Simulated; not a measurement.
**Preparing Li7Br3O2 (I4/mmm) as a host crystal**

Aim: the runs on the perfect crystal Li7Br3O2 (I4/mmm) that a defect calculation needs first.

Main program and level: unnamed code; plane-wave PAW DFT, PBEsol; relaxation of the host's cell and atoms, in the first sound run; inputs show where later runs differ.

### Step 1. The starting structure

The structure is tetragonal, space group I4/mmm (No. 139). Conventional cell: a = 3.983 Å, b = 3.983 Å, c = 21.750 Å, α = 90.00°, β = 90.00°, γ = 90.00°. Nearest to Li lie 2 O at 1.99 Å and 8 Li at 2.76 to 2.84 Å and 4 Br at 2.84 to 2.88 Å. Nearest to Li lie 1 O at 1.93 Å and 4 Li at 2.76 Å and 5 Br at 2.82 Å. Li has 2 O at 2.01 Å and 4 Br at 2.82 Å and 8 Li at 2.84 Å nearest. Nearest to Br lie 12 Li at 2.82 to 2.84 Å. Nearest to Br lie 9 Li at 2.82 to 2.88 Å. Nearest to O lie 6 Li at 1.93 to 2.01 Å. Farther neighbours and most contacts between anions are not listed.

### Step 2. Host cell relaxation

Lattice and positions are set free, within the symmetry that the program keeps.

Input file cell/input.yaml:

```yaml
crystal:
  lattice:
    - [-1.99138, 1.99138, 10.874915]
    - [1.99138, -1.99138, 10.874915]
    - [1.99138, 1.99138, -10.874915]
  atoms:
    - { symbol: Li, position: [0.093277, 0.593277, 0.5] }
    - { symbol: Li, position: [0.593277, 0.093277, 0.5] }
    - { symbol: Li, position: [0.906723, 0.406723, 0.5] }
    - { symbol: Li, position: [0.406723, 0.906723, 0.5] }
    - { symbol: Li, position: [0.181017, 0.181017, 0.0] }
    - { symbol: Li, position: [0.818983, 0.818983, 0.0] }
    - { symbol: Li, position: [0.0, 0.0, 0.0] }
    - { symbol: Br, position: [0.5, 0.5, 0.0] }
    - { symbol: Br, position: [0.689235, 0.689235, 0.0] }
    - { symbol: Br, position: [0.310765, 0.310765, 0.0] }
    - { symbol: O, position: [0.907793, 0.907793, 0.0] }
    - { symbol: O, position: [0.092207, 0.092207, 0.0] }
basis:
  ecutwfc: 420
  xc_grid: 2
hamiltonian:
  xc: pbesol
kpoints:
  mp_grid: { grid: [10, 10, 10] }
scf:
  occupations: { method: fixed }
  max_iter: 100
relax:
  f_tol: 0.005
  max_steps: 60
  cell: {}
output:
  forces: true
  stress: true
checkpoint:
  write: "../cell.run"
  compress: false
  write_wavefunctions: false
  write_every: 100000
```

Command:

```bash
> dft run input.yaml --threads 8 --pin off --max-ram 17899MiB --backend cpu --events-out ev --progress --plain --runs-dir out
```

Numbers of over 12 decimals in the logs are rounded to 6 here.

The program printed:

```text
[... repeated set-up lines and file paths are left out, and long positions are rounded to six places ...]
basis.fft_grid_basis auto: the FFT boxes are laid along the combinations [[1, 0, 1], [0, 1, 1], [0, 0, 1]] of the cell's own vectors, 3.983, 3.983 and 11.234 Å long. The dense box has 27×27×80 points. [...]
Engine: dft, aarch64-unknown-linux-gnu
Pseudopotentials: kind: paw
Pseudopotential: Li, paw, valence charge 3, recommended cutoff 420 eV (normal), Li.paw
Pseudopotential: Br, paw, valence charge 7, recommended cutoff 420 eV (normal), Br.paw
Pseudopotential: O, paw, valence charge 6, recommended cutoff 420 eV (normal), O.paw
Functional definition: PBEsol
  exchange = pbesol_x
  correlation = pbesol_c
Crystal: 12 atoms, lattice volume = 172.502 Å³
Basis set: ecut = 420 eV, 3353 PW (Γ), FFT grids on a1+a3, a2+a3, a3, exchange–correlation on 54×54×160 points (8 copies of the dense FFT grid, shifted against one another)
Bands: 39, of which v1, the nominal top of the filled ones, is band 27 counted from 1 (26 counted from 0)
Symmetry: 16 space group operations
Space group: I4/mmm (ITA 139), of the structure as read, at distance tolerance 5.6e-5 Å
k-points: 102 of 1000
Non-local potential: Li, projectors of the file, l = 0: 3, l = 1: 2, l = 2: 1
Non-local potential: Br, projectors of the file, l = 0: 2, l = 1: 2, l = 2: 2
Non-local potential: O, projectors of the file, l = 0: 2, l = 1: 2, l = 2: 1
PAW form: soft (Blöchl's): semilocal exchange-correlation on the pseudo side does not see the compensation charge
PAW frozen core: Br, regenerated for the run's functional, and the local potential with it (the file was generated under x = pbe(κ = 0.804, μ = 0.219515), c = pbe(β = 0.066725))
PAW frozen core: O, regenerated for the run's functional, and the local potential with it (the file was generated under x = pbe(κ = 0.804, μ = 0.219515), c = pbe(β = 0.066725))
PAW one-centre angular grid: Li, 110 points (default); XC on 64 Gauss nodes
PAW one-centre angular grid: Br, 110 points (default); XC on 64 Gauss nodes
PAW one-centre angular grid: O, 110 points (default); XC on 64 Gauss nodes
Initial density: superposition of atomic densities (neutral atoms: chi_scale 0, normalization atom), corrected by the library's trained network
Initial wavefunctions: pseudopotential atomic-orbital guess
Functional: x = pbesol(κ = 0.804, μ = 0.123457), c = pbesol(β = 0.046)
SCF iter   1: F=—  HF=-10767.411095 eV  |F-HF|=—  |Δ(HF+E_count)|=         —  Δρ=7.90e-3  dr2=9.99e-2  ethr=1.77e-3  ⟨swp⟩=5.8  Hψ=16488  notcnv=0  defer=933
preconditioner: auto → Resta (q_TF=auto, 2.248 Å⁻¹)  ε∞=3.2  [insulator: Δε(μ)=3.996 eV  Ē_g=12.126 eV  n_scr=34 (ndim 8)  ℏωp=17.9 eV  f_vac=0.000  ε∞_Penn≈3.2]
SCF iter   2: F=—  HF=-10767.389008 eV  |F-HF|=—  |Δ(HF+E_count)|=   2.21e-2  Δρ=3.44e-3  dr2=1.39e-2  ethr=1.85e-4  ⟨swp⟩=2.0  Hψ=7057  notcnv=0  defer=1000
SCF iter   3: F=—  HF=-10767.385633 eV  |F-HF|=—  |Δ(HF+E_count)|=   3.37e-3  Δρ=8.40e-4  dr2=1.10e-3  ethr=2.57e-5  ⟨swp⟩=2.0  Hψ=5637  notcnv=0  defer=702
automatic band count: iteration 3 solves 36 bands in place of 39: the levels show a gap, and the empty bands left out lie too high to hold charge; the band table lists the bands solved (type scf.n_extra_bands for more)
SCF iter   4: F=—  HF=-10767.385435 eV  |F-HF|=—  |Δ(HF+E_count)|=   1.98e-4  Δρ=2.06e-4  dr2=5.69e-5  ethr=2.05e-6  ⟨swp⟩=2.0  Hψ=6267  notcnv=0  defer=709
SCF iter   5: F=—  HF=-10767.385441 eV  |F-HF|=—  |Δ(HF+E_count)|=   6.04e-6  Δρ=4.21e-5  dr2=3.07e-6  ethr=1.05e-7  ⟨swp⟩=2.9  Hψ=6303  notcnv=0  defer=570
SCF iter   6: F=—  HF=-10767.385440 eV  |F-HF|=—  |Δ(HF+E_count)|=   4.24e-7  Δρ=1.11e-5  dr2=1.22e-7  ethr=5.69e-9  ⟨swp⟩=2.3  Hψ=5138  notcnv=0  defer=570
SCF iter   7: F=-10767.385440 eV  HF=-10767.385440 eV  |F-HF|=3.03e-9  |Δ(HF+E_count)|=   5.41e-8  Δρ=1.70e-6  dr2=4.63e-9  ethr=1.85e-10  ⟨swp⟩=4.7  Hψ=11826  notcnv=0
SCF 1 converged in 7 iterations: F = -10767.385440 eV  dr2 = 4.63e-9
  greatest PAW one-centre occupation: 1.000 electrons in one spin orbital (limit 2), on the Li atom at site 3 (counted from 0), in its partial waves of l = 0
relax step   1: F+E_penalty+E_count = -10767.38544046 eV  Δ(F+E_penalty+E_count) = +0.000e0 eV  max|allowed force component| = 1.667e-1 eV/Å  Δτ_max = 0.0000 Å  P = -2.224 GPa  Ω = 172.502 Å³  (7 SCF iters, dr2 threshold 1.00e-7 eV, accepted)
[... the SCF cycles and remarks between the steps are left out from here to the last step ...]
relax step   2: F+E_penalty+E_count = -10767.44539049 eV  Δ(F+E_penalty+E_count) = -5.995e-2 eV  max|allowed force component| = 1.520e-1 eV/Å  Δτ_max = 0.0272 Å  P = -0.634 GPa  Ω = 165.728 Å³  energy of the carried Pulay correction = +6.854e-3 eV  (6 SCF iters, dr2 threshold 1.20e-6 eV, accepted)
relax step   3: F+E_penalty+E_count = -10767.45482302 eV  Δ(F+E_penalty+E_count) = -9.433e-3 eV  max|allowed force component| = 1.320e-1 eV/Å  Δτ_max = 0.0529 Å  P = +0.200 GPa  Ω = 162.994 Å³  energy of the carried Pulay correction = +9.699e-3 eV  (5 SCF iters, dr2 threshold 1.20e-6 eV, accepted)
relax step   4: F+E_penalty+E_count = -10767.45899025 eV  Δ(F+E_penalty+E_count) = -4.167e-3 eV  max|allowed force component| = 2.287e-2 eV/Å  Δτ_max = 0.0322 Å  P = +0.003 GPa  Ω = 163.790 Å³  energy of the carried Pulay correction = +8.866e-3 eV  (5 SCF iters, dr2 threshold 1.09e-6 eV, accepted)
relax step   5: F+E_penalty+E_count = -10767.45915668 eV  Δ(F+E_penalty+E_count) = -1.664e-4 eV  max|allowed force component| = 9.594e-3 eV/Å  Δτ_max = 0.0071 Å  P = -0.011 GPa  Ω = 163.961 Å³  energy of the carried Pulay correction = +8.688e-3 eV  (5 SCF iters, dr2 threshold 3.27e-8 eV, accepted)
relax step   6: F+E_penalty+E_count = -10767.45923235 eV  Δ(F+E_penalty+E_count) = -7.567e-5 eV  max|allowed force component| = 1.104e-3 eV/Å  Δτ_max = 0.0062 Å  P = +0.001 GPa  Ω = 164.016 Å³  energy of the carried Pulay correction = +8.630e-3 eV  (6 SCF iters, dr2 threshold 5.75e-9 eV, accepted)
relax step   7: F+E_penalty+E_count = -10767.45245607 eV  Δ(F+E_penalty+E_count) = +6.776e-3 eV  max|allowed force component| = 1.199e-3 eV/Å  Δτ_max = 0.0000 Å  P = -0.065 GPa  Ω = 164.016 Å³  stress off target by 6.61e-2 GPa  SCF on the basis re-selected at this cell (its energy is not comparable with the rows above)  (5 SCF iters)
relax step   8: F+E_penalty+E_count = -10767.45274014 eV  Δ(F+E_penalty+E_count) = -2.841e-4 eV  max|allowed force component| = 5.641e-4 eV/Å  Δτ_max = 0.0007 Å  P = -0.004 GPa  Ω = 163.790 Å³  energy of the carried Pulay correction = +2.362e-4 eV  (6 SCF iters, dr2 threshold 1.09e-8 eV, accepted)
iter 1 solved again at ethr=2.50e-7 eV; its pass at ethr=3.10e-3 eV (dr2=1.35e-4 eV) is discarded
SCF iter   1: F=—  HF=-10767.452434 eV  |F-HF|=—  |Δ(HF+E_count)|=         —  Δρ=6.57e-6  dr2=2.13e-8  ethr=2.50e-7  ⟨swp⟩=3.8  Hψ=26215  notcnv=0  defer=1019
eigensolver tolerance schedule: the retry pair's looser diagonalisation over-reported the residual by 6325.56 of it (diagonalisation noise at 1.04 of the residual, at the tolerance the schedule requests for it); [...]
SCF iter   2: F=—  HF=-10767.452504 eV  |F-HF|=—  |Δ(HF+E_count)|=   6.94e-5  Δρ=4.37e-6  dr2=9.82e-9  ethr=3.94e-11  ⟨swp⟩=3.9  Hψ=9873  notcnv=0  defer=987
SCF iter   3: F=—  HF=-10767.452504 eV  |F-HF|=—  |Δ(HF+E_count)|=   3.13e-9  Δρ=2.22e-6  dr2=2.40e-9  ethr=1.82e-11  ⟨swp⟩=2.0  Hψ=5425  notcnv=0  defer=987
SCF iter   4: F=—  HF=-10767.452504 eV  |F-HF|=—  |Δ(HF+E_count)|=   2.64e-9  Δρ=1.08e-6  dr2=6.26e-10  ethr=4.45e-12  ⟨swp⟩=2.5  Hψ=5161  notcnv=0  defer=987
SCF iter   5: F=-10767.452504 eV  HF=-10767.452504 eV  |F-HF|=5.46e-12  |Δ(HF+E_count)|=  4.78e-10  Δρ=9.83e-8  dr2=9.79e-12  ethr=1.00e-12  ⟨swp⟩=3.0  Hψ=14260  notcnv=0
SCF 9 converged in 5 iterations: F = -10767.452504 eV  dr2 = 9.79e-12
relax step   9: F+E_penalty+E_count = -10767.45250367 eV  Δ(F+E_penalty+E_count) = +2.365e-4 eV  max|allowed force component| = 5.667e-4 eV/Å  Δτ_max = 0.0000 Å  P = -0.005 GPa  Ω = 163.790 Å³  stress off target by 5.80e-3 GPa  SCF on the basis re-selected at this cell (its energy is not comparable with the rows above)  (5 SCF iters)
basis re-selected at this cell: Δ(F+E_penalty+E_count) = +2.365e-4 eV, ΔP = -0.001 GPa vs the last step (what re-selecting the basis moved, of the pressure what is left beyond the Pulay correction that the steps carried, after the strain that the cell walked [...]
SCF converged after 5 iterations
Free energy (F): -10767.452504 eV
Harris-Foulkes:  -10767.452504 eV  (|F-HF|=5.46e-12)
Internal energy: -10767.452504 eV  (E = F + TS)
E sigma→0 (E₀):  -10767.452504 eV
Fermi energy:    3.402853 eV
--- Per-component energies (eV) ---
  E_band       = -618.231642
  E_kinetic    = 911.761820
  E_local      = -2358.847941  (includes V_loc(G=0)·N_el)
  E_nonlocal   = 77.449021
  E_hartree    = 771.869901
  E_xc         = -1011.625251
  E_vxc        = -604.174052  (∫ρ·V_xc dr)
  E_paw        = -7050.412107  (= ΣΔE_a)
  E_vpaw       = -188.165225  (= ΣTr[D̂ρ^β])
  E_aug_tail   = 0.004976  (compensation charges beyond the density's cutoff)
  E_ewald      = -2108.000311
  E_core_change = 0.347387  (= ΣΔE_core)
  E_smearing   = -0.000000  (= −TS)
  E_closure    = 0.000000  (closes the sum)
  Σ components = -10767.452504   (vs F -10767.452504, Δ=0.00e0)
--- Forces (eV/Å), atoms counted from 1 ---
  atom   1  Li     0.00000000    -0.00000000    -0.00010951
  atom   2  Li     0.00000000    -0.00000000    -0.00010951
  atom   3  Li     0.00000000    -0.00000000     0.00010951
  atom   4  Li     0.00000000    -0.00000000     0.00010951
  atom   5  Li     0.00000000    -0.00000000     0.00008623
  atom   6  Li     0.00000000    -0.00000000    -0.00008623
  atom   7  Li    -0.00000000     0.00000000    -0.00000000
  atom   8  Br    -0.00000000     0.00000000    -0.00000000
  atom   9  Br    -0.00000000    -0.00000000    -0.00002928
  atom  10  Br     0.00000000     0.00000000     0.00002928
  atom  11  O      0.00000000     0.00000000    -0.00056667
  atom  12  O      0.00000000    -0.00000000     0.00056667
  max |Σ_I F_I| component: 6.57e-19 eV/Å
--- Stress (GPa, compression-positive) ---
       -0.005801      -0.000000       0.000000
       -0.000000      -0.005801       0.000000
        0.000000      -0.000000      -0.004734
  P = ⅓ Tr σ = -0.0054 GPa (-0.054 kbar)
--- Relaxed structure (7 steps of the walk, 7 accepted, 2 SCFs on fresh bases) ---
  F+E_penalty+E_count = -10767.45250367 eV   max|allowed force component| = 5.667e-4 eV/Å   (the final SCF, on the basis selected at the relaxed cell)
  cell:  # Å, volume = 163.7897 Å³
    - [-1.956216, 1.956216, 10.700221]
    - [1.956216, -1.956216, 10.700221]
    - [1.956216, 1.956216, -10.700221]
  atoms:
    - { symbol: Li, position: [0.092919, 0.592919, 0.500000] }
    - { symbol: Li, position: [0.592919, 0.092919, 0.500000] }
    - { symbol: Li, position: [0.907081, 0.407081, 0.500000] }
    - { symbol: Li, position: [0.407081, 0.907081, 0.500000] }
    - { symbol: Li, position: [0.180007, 0.180007, 0] }
    - { symbol: Li, position: [0.819993, 0.819993, 0] }
    - { symbol: Li, position: [0, 0, 0] }
    - { symbol: Br, position: [0.5, 0.5, 0] }
    - { symbol: Br, position: [0.689008, 0.689008, 0] }
    - { symbol: Br, position: [0.310992, 0.310992, 0] }
    - { symbol: O, position: [0.908139, 0.908139, 0] }
    - { symbol: O, position: [0.091861, 0.091861, 0] }
```

It took 38 s on 8 threads of Arm Neoverse V2, shared host; peak memory 0.99 GiB; 4.8 min of CPU time.

The steps of the relaxation:

```tsv
step	energy less that of the first step (eV)	largest force component (eV/Å)	pressure (GPa)	volume (Å³)
1	0.0000	0.1667	-2.22	172.50
2	-0.0600	0.1520	-0.63	165.73
3	-0.0694	0.1320	0.20	162.99
4	-0.0735	0.0229	0.00	163.79
5	-0.0737	0.0096	-0.01	163.96
6	-0.0738	0.0011	0.00	164.02
7	-0.0670	0.0012	-0.06	164.02
8	-0.0673	0.0006	0.00	163.79
9*	-0.0671	0.0006	-0.01	163.79
```

Relaxation steps marked * repeat the geometry before them on a plane-wave basis chosen anew for their cell, so energy and pressure can jump there. The log counts 2 steps on a newly chosen plane-wave basis, not all of them marked here; energy and pressure can jump at such steps.

Forces are held to the 16 operations that the run works with; a distortion that breaks them can't arise in this run.

```tsv
conventional cell, symmetrised	before	after	change
a (Å)	3.983	3.912	-1.8 %
b (Å)	3.983	3.912	-1.8 %
c (Å)	21.750	21.400	-1.6 %
volume (Å³/atom)	14.38	13.65	-5.1 %
```

The atoms that moved most (Å, as changes of fractional coordinates times the final cell):

```tsv
atom	dx	dy	dz	length
Li6	0.000	0.000	0.022	0.022
Li5	0.000	0.000	-0.022	0.022
Li4	0.000	0.000	0.008	0.008
Li3	0.000	0.000	0.008	0.008
Li2	0.000	0.000	-0.008	0.008
Li1	0.000	0.000	-0.008	0.008
O12	0.000	0.000	-0.007	0.007
O11	0.000	0.000	0.007	0.007
```

Numbers from this step:

```
pressure : -0.005445 GPa
```

The relaxation ends with a largest force component of 5.7e-4 eV/Å and a pressure of -0.01 GPa.

(Part 1 of 3 ends here.)

[Logs are printed without paths, hosts, clocks, repeated set-up lines and the standing remarks that a program may print on its own settings, such as how far it seeks lower states.]

[Hosts, paths, dates, database ids (printed as entryN), source tags and the programs' standing remarks are cut or masked in the printed files.]

[Runs of the host that timed out are not shown.]

[For some hosts the program warned that the k-mesh of the response run may be too coarse for force constants and the static dielectric constant; such warnings are not always shown.]
